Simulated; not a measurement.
**Effective band structure of Ba2CaMoO6**

Aim: the bands of Ba2CaMoO6 unfolded onto the small cell's zone, to see what the superstructure does to them.

Program: an electronic-structure code. Level of theory: DFT, r2SCAN, plane-wave PAW, default files, scalar-relativistic, in the first sound run; inputs show where later runs differ. Results are calculated unless marked as measured.

## (1) Set-up

The structure is cubic, space group Fm-3m (No. 225). The conventional cell has a = 8.380 Å, b = 8.380 Å, c = 8.380 Å, α = 90.00°, β = 90.00°, γ = 90.00°. Nearest to Ba lie 12 O at 2.97 Å. Mo has 6 O at 1.91 Å nearest. Ca has 6 O at 2.28 Å nearest. O has 1 Mo at 1.91 Å and 1 Ca at 2.28 Å and 4 Ba at 2.97 Å nearest. Farther neighbours and most contacts between anions are not listed.

## (2) Unfolding onto the small cell

The supercell folds the bands of 2 small cells together. Projecting each state on the small cell's wave vectors undoes that and gives the initial-state part of what angle-resolved photoemission maps, without matrix elements.

The input, input.yaml:

```yaml
crystal:
  lattice:
    - [0.0, 4.1900565, 4.1900565]
    - [4.1900565, 0.0, 4.1900565]
    - [4.1900565, 4.1900565, 0.0]
  atoms:
    - { symbol: Ba, position: [0.75, 0.75, 0.75] }
    - { symbol: Ba, position: [0.25, 0.25, 0.25] }
    - { symbol: Mo, position: [0.5, 0.5, 0.5], spin: 0.6 }
    - { symbol: Ca, position: [0.0, 0.0, 0.0] }
    - { symbol: O, position: [0.72814, 0.72814, 0.27186] }
    - { symbol: O, position: [0.27186, 0.27186, 0.72814] }
    - { symbol: O, position: [0.72814, 0.27186, 0.72814] }
    - { symbol: O, position: [0.27186, 0.72814, 0.72814] }
    - { symbol: O, position: [0.27186, 0.72814, 0.27186] }
    - { symbol: O, position: [0.72814, 0.27186, 0.27186] }
magnetization:
  spin_polarized: true
kpoints:
  mp_grid: { grid: [6, 6, 6] }
  band_path:
    path:
      - [[0.0, 0.0, 0.0], [0.5, 0.0, 0.5], [0.625, 0.25, 0.625]]
      - [[0.375, 0.375, 0.75], [0.0, 0.0, 0.0], [0.5, 0.5, 0.5], [0.5, 0.25, 0.75], [0.5, 0.0, 0.5]]
    npoints: 8
scf:
  occupations: { method: fermi_dirac, width: 0.02 }
  n_extra_bands: 10
hamiltonian:
  xc: r2scan
  pseudopotentials: { kind: paw }
output:
  forces: true
  stress: true
  dos:
    projected: true
    de: 0.05
    e_range: [-30, 12]
    nscf_kmesh: { grid: [8, 8, 8] }
  fatbands: true
  eigenstates:
    kpoints:
      - [0.0, 0.0, 0.0]
      - [0.0625, 0.0, 0.0625]
      - [0.125, 0.0, 0.125]
      - [0.1875, 0.0, 0.1875]
      - [0.25, 0.0, 0.25]
      - [0.3125, 0.0, 0.3125]
      # [... 45 more points ...]
      - [-0.375, -0.375, 0.0]
      - [-0.4375, -0.4375, 0.0]
    e_range: [-9.0, 7.0]
    unfold: { supercell_matrix: [[0, 1, 1], [1, 0, 1], [1, 1, 0]] }
```

On the command line:

```console
> dft run input.yaml --threads 4 --pin off --max-ram 10240MiB --backend cpu --events-out ev --progress --plain --runs-dir out
```

Numbers of over 12 decimals in the logs are rounded to 6 here.

The program printed:

```text
Warning: the band count 50 (scf.n_extra_bands) hosts the net moment |M| = 0.6000 μB (N_el = 80) but caps the reachable moment at 2·n_bands − N_el = 20.0000 μB, below the 51 bands that the automatic rule leaves for it — a moment growing past the seed, or the majority channel's smearing tail, pins there with fewer empty majority states than that count leaves; raise or omit scf.n_extra_bands unless the cap is intended
scf.n_extra_bands = 10 over 40 filled bands (N_el = 80.0): the run solves 50 bands
Engine: dft, x86_64-unknown-linux-gnu
Pseudopotentials: kind: paw
Pseudopotential: Ba, paw, valence charge 10, recommended cutoff 500 eV (meta_gga), Ba.paw
Pseudopotential: Mo, paw, valence charge 14, recommended cutoff 500 eV (meta_gga), Mo.paw
Pseudopotential: Ca, paw, valence charge 10, recommended cutoff 500 eV (meta_gga), Ca.paw
Pseudopotential: O, paw, valence charge 6, recommended cutoff 500 eV (meta_gga), O.paw
Functional definition: r2SCAN
  parameter k0 = 0.174
  parameter k1 = 0.065
  parameter a1 = 4.9479
  exchange = r2scan_x(k0 = k0, k1 = k1, a1 = a1)
  correlation = r2scan_c
Crystal: 10 atoms, lattice volume = 147.126 Å³
Basis set: ecut = 500 eV, 3719 PW (Γ), exchange–correlation on 180×180×180 points (64 copies of the dense FFT grid, shifted against one another)
Bands: 50, of which v1, the nominal top of the filled ones, is band 40 counted from 1 (39 counted from 0)
Symmetry: 48 space group operations
Space group: Fm-3m (ITA 225), of the structure as read, at distance tolerance 5.3e-5 Å
Magnetic group: BNS 225.116 (UNI 1618), of the structure as read, at distance tolerance 5.3e-5 Å
k-points: 16 of 216
Non-local potential: Ba, projectors of the file, l = 0: 3, l = 1: 2, l = 2: 2, l = 3: 2
Non-local potential: Mo, projectors of the file, l = 0: 3, l = 1: 2, l = 2: 2, l = 3: 1
Non-local potential: Ca, projectors of the file, l = 0: 3, l = 1: 2, l = 2: 2
Non-local potential: O, projectors of the file, l = 0: 2, l = 1: 2, l = 2: 1
PAW form: soft (Blöchl's): semilocal exchange-correlation on the pseudo side does not see the compensation charge
PAW frozen core: Ba, regenerated for the run's functional (the file was generated under x = pbe(κ = 0.804, μ = 0.219515), c = pbe(β = 0.066725))
PAW frozen core: Mo, regenerated for the run's functional (the file was generated under x = pbe(κ = 0.804, μ = 0.219515), c = pbe(β = 0.066725))
PAW frozen core: Ca, regenerated for the run's functional (the file was generated under x = pbe(κ = 0.804, μ = 0.219515), c = pbe(β = 0.066725))
PAW frozen core: O, regenerated for the run's functional (the file was generated under x = pbe(κ = 0.804, μ = 0.219515), c = pbe(β = 0.066725))
PAW one-centre angular grid: Ba, 302 points (default); XC on 160 Gauss nodes
PAW one-centre angular grid: Mo, 590 points (default); XC on 160 Gauss nodes
PAW one-centre angular grid: Ca, 302 points (default); XC on 160 Gauss nodes
PAW one-centre angular grid: O, 302 points (default); XC on 160 Gauss nodes
Initial density: superposition of atomic densities (chi_scale 0.1, normalization cell, long waves kept (reshape's long-wave potential 0.01 eV rms))
Starting moments: Σ|m| = 0.6 μB on 1 of 10 sites
Initial wavefunctions: pseudopotential atomic-orbital guess
Functional: x = r2scan, c = r2scan; τ floored in thin density (d = 2e-4 eV/Å³)
SCF iter   1: F=—  HF=-22146.618581 eV  |F-HF|=—  |Δ(HF+E_count)|=         —  Δρ=5.53e-2 (↑5.53e-2 ↓4.51e-2)  dr2=3.89e1  dr2_τ=3.80e-1  dr2_m=5.72e-2  M=0.000 μB ∫|m|=0.199 μB  β_m=0.30  ethr=3.10e-3  ⟨swp⟩=13.9  Hψ=8954  notcnv=0  defer=1
Mixer restart at iter 1: flushing history
preconditioner: auto → Resta (q_TF=auto, 2.465 Å⁻¹)  ε∞=4.1  [insulator: Δε(μ)=3.240 eV  Ē_g=14.214 eV  σ=0.020 eV  W_gap=1.00  n_scr=26 (ndim 8)  ℏωp=24.9 eV  f_vac=0.000  D(μ)=0.00/eV (n_scr^D=0)  ε∞_Penn≈4.1]
spin=Collinear: Resta preconditioning applied to the charge; magnetization (m = ρ↑ − ρ↓) channel mixes plain (no charge-response kernel on spin).
SCF iter   2: F=—  HF=-22145.266385 eV  |F-HF|=—  |Δ(HF+E_count)|=    1.35e0  Δρ=3.15e-2 (↑3.15e-2 ↓2.58e-2)  dr2=1.08e1  dr2_τ=9.50e-2  dr2_m=2.35e-2  M=0.000 μB ∫|m|=0.247 μB  β_m=0.30  ethr=3.10e-3  ⟨swp⟩=4.5  Hψ=3992  notcnv=0  defer=98  κ⁻¹=1.0e0(r=1)
SCF iter   3: F=—  HF=-22143.352164 eV  |F-HF|=—  |Δ(HF+E_count)|=    1.91e0  Δρ=1.18e-2 (↑1.18e-2 ↓1.13e-2)  dr2=6.27e-1  dr2_τ=9.82e-3  dr2_m=5.69e-3  M=0.000 μB ∫|m|=0.177 μB  β_m=0.30  ethr=3.10e-3  ⟨swp⟩=6.1  Hψ=4469  notcnv=0  defer=118  κ⁻¹=3.7e-2(r=2)
SCF iter   4: F=—  HF=-22143.357267 eV  |F-HF|=—  |Δ(HF+E_count)|=   5.10e-3  Δρ=7.83e-3 (↑7.30e-3 ↓7.83e-3)  dr2=2.12e-1  dr2_τ=4.56e-3  dr2_m=2.43e-3  M=0.000 μB ∫|m|=0.141 μB  β_m=0.30  ethr=7.83e-4  ⟨swp⟩=5.2  Hψ=2897  notcnv=0  defer=133  κ⁻¹=2.9e-3(r=3)
SCF iter   5: F=—  HF=-22143.555447 eV  |F-HF|=—  |Δ(HF+E_count)|=         —  Δρ=2.66e-3 (↑2.66e-3 ↓2.37e-3)  dr2=2.90e-2  dr2_τ=4.45e-4  dr2_m=1.29e-3  M=0.000 μB ∫|m|=0.056 μB  β_m=0.30  ethr=2.65e-4  ⟨swp⟩=4.5  Hψ=3287  notcnv=0  defer=128
Mixer restart at iter 5: flushing history
SCF iter   6: F=—  HF=-22143.556837 eV  |F-HF|=—  |Δ(HF+E_count)|=   1.39e-3  Δρ=1.81e-3 (↑1.80e-3 ↓1.81e-3)  dr2=1.47e-2  dr2_τ=2.12e-4  dr2_m=8.17e-4  M=0.000 μB ∫|m|=0.046 μB  β_m=0.30  ethr=3.63e-5  ⟨swp⟩=2.7  Hψ=1898  notcnv=0  defer=128  κ⁻¹=1.0e0(r=1)
SCF iter   7: F=—  HF=-22143.560957 eV  |F-HF|=—  |Δ(HF+E_count)|=   4.12e-3  Δρ=1.01e-3 (↑7.52e-4 ↓1.01e-3)  dr2=3.19e-3  dr2_τ=5.80e-5  dr2_m=2.14e-4  M=0.000 μB ∫|m|=0.026 μB  β_m=0.30  ethr=1.84e-5  ⟨swp⟩=4.1  Hψ=2843  notcnv=0  defer=128  κ⁻¹=5.2e-2(r=2)
SCF iter   8: F=—  HF=-22143.561752 eV  |F-HF|=—  |Δ(HF+E_count)|=   7.95e-4  Δρ=2.73e-4 (↑2.39e-4 ↓2.73e-4)  dr2=2.20e-4  dr2_τ=5.23e-6  dr2_m=2.56e-5  M=0.000 μB ∫|m|=0.011 μB  β_m=0.30  ethr=3.99e-6  ⟨swp⟩=2.9  Hψ=2614  notcnv=0  defer=128  κ⁻¹=8.9e-3(r=3)
SCF iter   9: F=—  HF=-22143.561867 eV  |F-HF|=—  |Δ(HF+E_count)|=   1.14e-4  Δρ=1.69e-4 (↑1.40e-4 ↓1.69e-4)  dr2=7.95e-5  dr2_τ=1.67e-6  dr2_m=9.29e-6  M=0.000 μB ∫|m|=0.006 μB  β_m=0.30  ethr=2.75e-7  ⟨swp⟩=2.0  Hψ=2771  notcnv=0  defer=128  κ⁻¹=1.6e-3(r=4)
SCF iter  10: F=—  HF=-22143.561998 eV  |F-HF|=—  |Δ(HF+E_count)|=   1.31e-4  Δρ=4.86e-5 (↑4.86e-5 ↓4.49e-5)  dr2=3.85e-6  dr2_τ=1.61e-7  dr2_m=1.30e-6  M=0.000 μB ∫|m|=0.002 μB  β_m=0.30  ethr=9.94e-8  ⟨swp⟩=2.0  Hψ=2816  notcnv=0  defer=128  κ⁻¹=1.5e-4(r=5)
SCF iter  11: F=—  HF=-22143.562000 eV  |F-HF|=—  |Δ(HF+E_count)|=   1.69e-6  Δρ=3.45e-5 (↑3.45e-5 ↓3.04e-5)  dr2=1.77e-6  dr2_τ=5.89e-8  dr2_m=6.04e-7  M=0.000 μB ∫|m|=0.002 μB  β_m=0.30  ethr=4.82e-9  ⟨swp⟩=2.1  Hψ=2481  notcnv=0  defer=128  κ⁻¹=4.2e-5(r=6)
SCF iter  12: F=—  HF=-22143.562000 eV  |F-HF|=—  |Δ(HF+E_count)|=   6.72e-7  Δρ=8.18e-6 (↑7.12e-6 ↓8.18e-6)  dr2=5.86e-8  dr2_τ=4.30e-9  dr2_m=5.58e-8  M=0.000 μB ∫|m|=0.000 μB  β_m=0.30  ethr=2.22e-9  ⟨swp⟩=2.0  Hψ=2688  notcnv=0  defer=128  κ⁻¹=4.2e-6(r=7)
SCF iter  13: F=—  HF=-22143.562000 eV  |F-HF|=—  |Δ(HF+E_count)|=   9.96e-8  Δρ=5.54e-6 (↑4.69e-6 ↓5.54e-6)  dr2=2.97e-8  dr2_τ=1.74e-9  dr2_m=1.92e-8  M=0.000 μB ∫|m|=0.000 μB  β_m=0.30  ethr=7.32e-11  ⟨swp⟩=2.1  Hψ=2640  notcnv=0  defer=128  κ⁻¹=6.2e-7(r=8)
SCF iter  14: F=—  HF=-22143.562000 eV  |F-HF|=—  |Δ(HF+E_count)|=   7.99e-8  Δρ=2.07e-6 (↑2.07e-6 ↓1.83e-6)  dr2=5.28e-9  dr2_τ=2.28e-10  dr2_m=2.28e-9  M=0.000 μB ∫|m|=0.000 μB  β_m=0.30  ethr=3.72e-11  ⟨swp⟩=2.0  Hψ=2880  notcnv=0  defer=128  κ⁻¹=6.4e-8(r=8)
SCF iter  15: F=—  HF=-22143.562000 eV  |F-HF|=—  |Δ(HF+E_count)|=   5.78e-9  Δρ=6.04e-7 (↑6.04e-7 ↓5.57e-7)  dr2=3.69e-10  dr2_τ=4.02e-11  dr2_m=2.47e-10  M=0.000 μB ∫|m|=0.000 μB  β_m=0.30  ethr=6.60e-12  ⟨swp⟩=2.2  Hψ=2685  notcnv=0  defer=128  κ⁻¹=6.1e-8(r=8)
SCF iter  16: F=-22143.562000 eV  HF=-22143.562000 eV  |F-HF|=3.06e-10  |Δ(HF+E_count)|=   1.29e-9  Δρ=3.72e-7 (↑3.72e-7 ↓2.18e-7)  dr2=5.17e-10  dr2_τ=8.53e-12  dr2_m=4.57e-11  M=0.000 μB ∫|m|=0.000 μB  ethr=1.00e-12  ⟨swp⟩=13.5  Hψ=8255  notcnv=0
SCF 1 converged in 16 iterations: F = -22143.562000 eV  dr2 = 5.17e-10
  greatest PAW one-centre occupation: 0.996 electrons in one spin orbital (limit 2), on the Mo atom at site 2 (counted from 0), in its partial waves of l = 0
WARN: the starting moments were not kept: the SCF closed with an absolute magnetisation of 1.5e-5 μB, where they sum to 0.6 μB in size (1 site). That is at most 0.1 of that sum. Measured as dr2_m measures the in/out step, that magnetisation stands 2.6e-11 eV from none, at or under the dr2_threshold of 1.0e-7 eV: it is no larger than a step whose dr2_m would equal this threshold. The system may hold no moment; this SC [...]
this state was not tested for a lower state beside it, because the mixer in use, unlike msr1, does not test its closes by its own steps (another_mixer; see scf.mixing.algorithm and scf.lower_state_search)
NSCF: frozen V_eff on 50 k-points
NSCF: frozen V_eff on 29 k-points
[...]
SCF converged after 16 iterations
Magnetization: 0.0000 μB (40.0000 up, 40.0000 down)
Absolute magnetization: 0.0000 μB (∫|ρ↑−ρ↓|, with the PAW one-centre terms)
Spin contamination: 0.0000 ħ² per cell (⟨S²⟩ above its minimum at these occupations)
Per-site moments (μB) at R_I (Å): [(1.7892582895074372e-7, 1.224496), (1.789258288826267e-7, 1.224496), (1.6759099288767697e-6, 0.788634), (1.9936181003952016e-7, 0.939765), (-1.2413700383384223e-6, 0.788634), (-1.2413700384133578e-6, 0.788634), (-1.2413700383204589e-6, 0.788634), (-1.2413700383212049e-6, 0.788634), (-1.2413700383248507e-6, 0.788634), (-1.2413700383766868e-6, 0.788634)]
Free energy (F): -22143.562000 eV
Harris-Foulkes:  -22143.562000 eV  (|F-HF|=3.06e-10)
Internal energy: -22143.562000 eV  (E = F + TS)
E sigma→0 (E₀):  -22143.562000 eV
Fermi energy:    10.127291 eV
--- Per-component energies (eV) ---
  E_band       = -344.048381
  E_kinetic    = 2117.414946
  E_local      = -4685.856139  (includes V_loc(G=0)·N_el)
  E_nonlocal   = 594.664077
  E_hartree    = 1713.544508
  E_xc         = -1076.481918
  E_vxc        = -1388.411053  (∫ρ·V_xc dr)
  E_paw        = -15540.516344  (= ΣΔE_a)
  E_vpaw       = -493.100696  (= ΣTr[D̂ρ^β])
  E_aug_tail   = 0.005924  (compensation charges beyond the density's cutoff)
  E_vtau       = 84.144901  (kinetic-family band-sum trace: ∫τ·v_τ [+ j·A + Jᵃ·Aᵃ] dr)
  E_ewald      = -5265.844372
  E_core_change = -0.492683  (= ΣΔE_core)
  E_smearing   = -0.000000  (= −TS)
  E_closure    = 0.000000  (closes the sum)
  Σ components = -22143.562000   (vs F -22143.562000, Δ=0.00e0)
--- Forces (eV/Å), atoms counted from 1 ---
  atom   1  Ba     0.00000000    -0.00000000     0.00000000
  atom   2  Ba     0.00000000    -0.00000000    -0.00000000
  atom   3  Mo     0.00000000    -0.00000000    -0.00000000
  atom   4  Ca    -0.00000000     0.00000000     0.00000000
  atom   5  O      0.00000000     0.00000000     0.26450009
  atom   6  O     -0.00000000     0.00000000    -0.26450009
  atom   7  O      0.00000000     0.26450009     0.00000000
  atom   8  O      0.26450009    -0.00000000    -0.00000000
  atom   9  O     -0.00000000    -0.26450009    -0.00000000
  atom  10  O     -0.26450009     0.00000000     0.00000000
  max |Σ_I F_I| component: 5.55e-17 eV/Å
--- Stress (GPa, compression-positive) ---
        1.035493       0.000000      -0.000000
        0.000000       1.035493       0.000000
        0.000000      -0.000000       1.035493
  P = ⅓ Tr σ = 1.0355 GPa (10.355 kbar)
--- Band table (eV; the first three rows and the last of 32) ---
  k-point 0 ↑: bands = [... 36 lower, 8.5069, 8.8448, 8.8448, 8.8448, 11.7616, 11.7616, 11.7616, 14.0051, ... 6 higher]
  k-point 1 ↑: bands = [... 36 lower, 8.3792, 8.7402, 8.7402, 8.7828, 11.8167, 11.8760, 11.8760, 14.3246, ... 6 higher]
  k-point 2 ↑: bands = [... 36 lower, 8.1589, 8.5132, 8.5132, 8.6347, 11.9606, 12.0625, 12.0625, 15.1143, ... 6 higher]
  k-point 15 ↓: bands = [... 36 lower, 8.0041, 8.1329, 8.2447, 8.6608, 11.6981, 12.2374, 12.4867, 15.7365, ... 6 higher]
```

The job ended after 33 s (4 threads of Intel Xeon Platinum 8488C (Sapphire Rapids), shared host; peak memory 1.2 GiB; 2.1 min of CPU time).

Reading the cycles: dr2 is the Hartree energy of the density residual (eV), the measure of convergence; HF is the Harris–Foulkes estimate of the energy, which meets the free energy F at convergence.

This step gave:

```
free energy                                    : -22143.5620 eV
Fermi energy                                   : 10.13 eV
symmetry operations                            : 48
pressure                                       : 1.035 GPa
gap on the k-mesh                              : 2.545 eV
zero of energy                                 : valence-band maximum
share of occupied states in no projected shell : 0.013 of the occupied states in the window
gap on the path                                : 2.545 eV
least direct gap on the path                   : 2.591 eV
valence top on path                            : 0 eV
```

A(k,E), total, spin up over k along the path and E. Zero: valence-band maximum.

Ten even steps from '0' (0.0 eV⁻¹) to '9' (4.9 eV⁻¹), each cell a mean:
```
144454521156422246412775422531
202431012122021230265200255221
023000000002200400000000000000
530000000000354000000000000000
000000000000000000000000000000
000221112100000000000000200012
443001210134444443333332023210
001111011100000000000000100111
000000000000000000000000000000
000000000000000000000000000000
000000000000000000011000011000
855422333334576335877752257843
686567789976777653101237721268
565643210136665784111233321111
024456321233201211000024520111
001111111111000022100111110111
222222333333222245699753278633
112222454431111112333323223344
000000000000000000000000000000
000000000000000000000000000000
000000000000000000000000000000
000000000000000000000000000000
```
Columns: k along the path (Å⁻¹) from 0 to 5.67 (not evenly spaced); rows upwards: E (eV) from -7.42 to 7.56.

A(k,E), total, spin dn over k along the path and E. Zero: valence-band maximum.

Ten even steps from '0' (0.0 eV⁻¹) to '9' (4.9 eV⁻¹), each cell a mean:
```
144454521156422246412775422531
202431012122021230265200255221
023000000002200400000000000000
530000000000354000000000000000
000000000000000000000000000000
000221112100000000000000200012
443001210134444443333332023210
001111011100000000000000100111
000000000000000000000000000000
000000000000000000000000000000
000000000000000000011000011000
855422333334576335877752257843
686567789976777653101237721268
565643210136665784111233321111
024456321233201211000024520111
001111111111000022100111110111
222222333333222245699753278633
112222454431111112333323223344
000000000000000000000000000000
000000000000000000000000000000
000000000000000000000000000000
000000000000000000000000000000
```
Columns: k along the path (Å⁻¹) from 0 to 5.67 (not evenly spaced); rows upwards: E (eV) from -7.42 to 7.56.

Electronic bands along the path, in eV, zero at the valence-band maximum; # counts the bands kept:

```
    point  up #19  up #22  up #23  up #24  down #19  down #22  down #23  down #24
        Γ   -0.34    0.00    0.00    0.00     -0.34      0.00      0.00      0.00
  halfway   -1.12   -0.34   -0.34   -0.02     -1.12     -0.34     -0.34     -0.02
        X   -1.04   -0.55   -0.55   -0.05     -1.04     -0.55     -0.55     -0.05
  halfway   -1.02   -0.67   -0.61   -0.08     -1.02     -0.67     -0.61     -0.08
        U   -0.94   -0.74   -0.73   -0.18     -0.94     -0.74     -0.73     -0.18
jump to K   -0.94   -0.74   -0.73   -0.18     -0.94     -0.74     -0.73     -0.18
  halfway   -1.06   -0.32   -0.27   -0.19     -1.06     -0.32     -0.27     -0.19
        Γ   -0.34    0.00    0.00    0.00     -0.34      0.00      0.00      0.00
  halfway   -0.88   -0.22   -0.22   -0.13     -0.88     -0.22     -0.22     -0.13
        L   -0.84   -0.45   -0.45   -0.31     -0.84     -0.45     -0.45     -0.31
  halfway   -1.03   -0.65   -0.39   -0.35     -1.03     -0.65     -0.39     -0.35
        W   -1.01   -0.84   -0.36   -0.36     -1.01     -0.84     -0.36     -0.36
  halfway   -0.99   -0.73   -0.65   -0.12     -0.99     -0.73     -0.65     -0.12
        X   -1.04   -0.55   -0.55   -0.05     -1.04     -0.55     -0.55     -0.05
```

Of the projections kept (Ba s, Ba p, Mo d, Ca s, O s, O p, not projected), the largest for each band there; the rest of the weight can lie on other orbitals:

```
point    up #19    up #22    up #23    up #24  down #19  down #22  down #23  down #24
    Γ  O p 0.97  O p 0.99  O p 0.99  O p 0.99  O p 0.97  O p 0.99  O p 0.99  O p 0.99
    X  O p 0.93  O p 0.96  O p 0.96  O p 0.98  O p 0.93  O p 0.96  O p 0.96  O p 0.98
    U  O p 0.91  O p 0.94  O p 0.95  O p 0.98  O p 0.91  O p 0.94  O p 0.95  O p 0.98
    K  O p 0.91  O p 0.94  O p 0.95  O p 0.98  O p 0.91  O p 0.94  O p 0.95  O p 0.98
    Γ  O p 0.97  O p 0.99  O p 0.99  O p 0.99  O p 0.97  O p 0.99  O p 0.99  O p 0.99
    L  O p 0.98  O p 0.95  O p 0.95  O p 0.98  O p 0.98  O p 0.95  O p 0.95  O p 0.98
```

[end of part 1 of 4]

[Logs are printed without paths, hosts, clocks, repeated set-up lines and the standing remarks that a program may print on its own settings, such as how far it seeks lower states.]

[Hosts, paths, dates, database ids (printed as entryN), source tags and the programs' standing remarks are cut or masked in the printed files.]

[Maps of the electrostatic potential energy from the program leave out the sawtooth potential of an applied field or a dipole correction, so their vacuum need not be flat; work functions include it.]
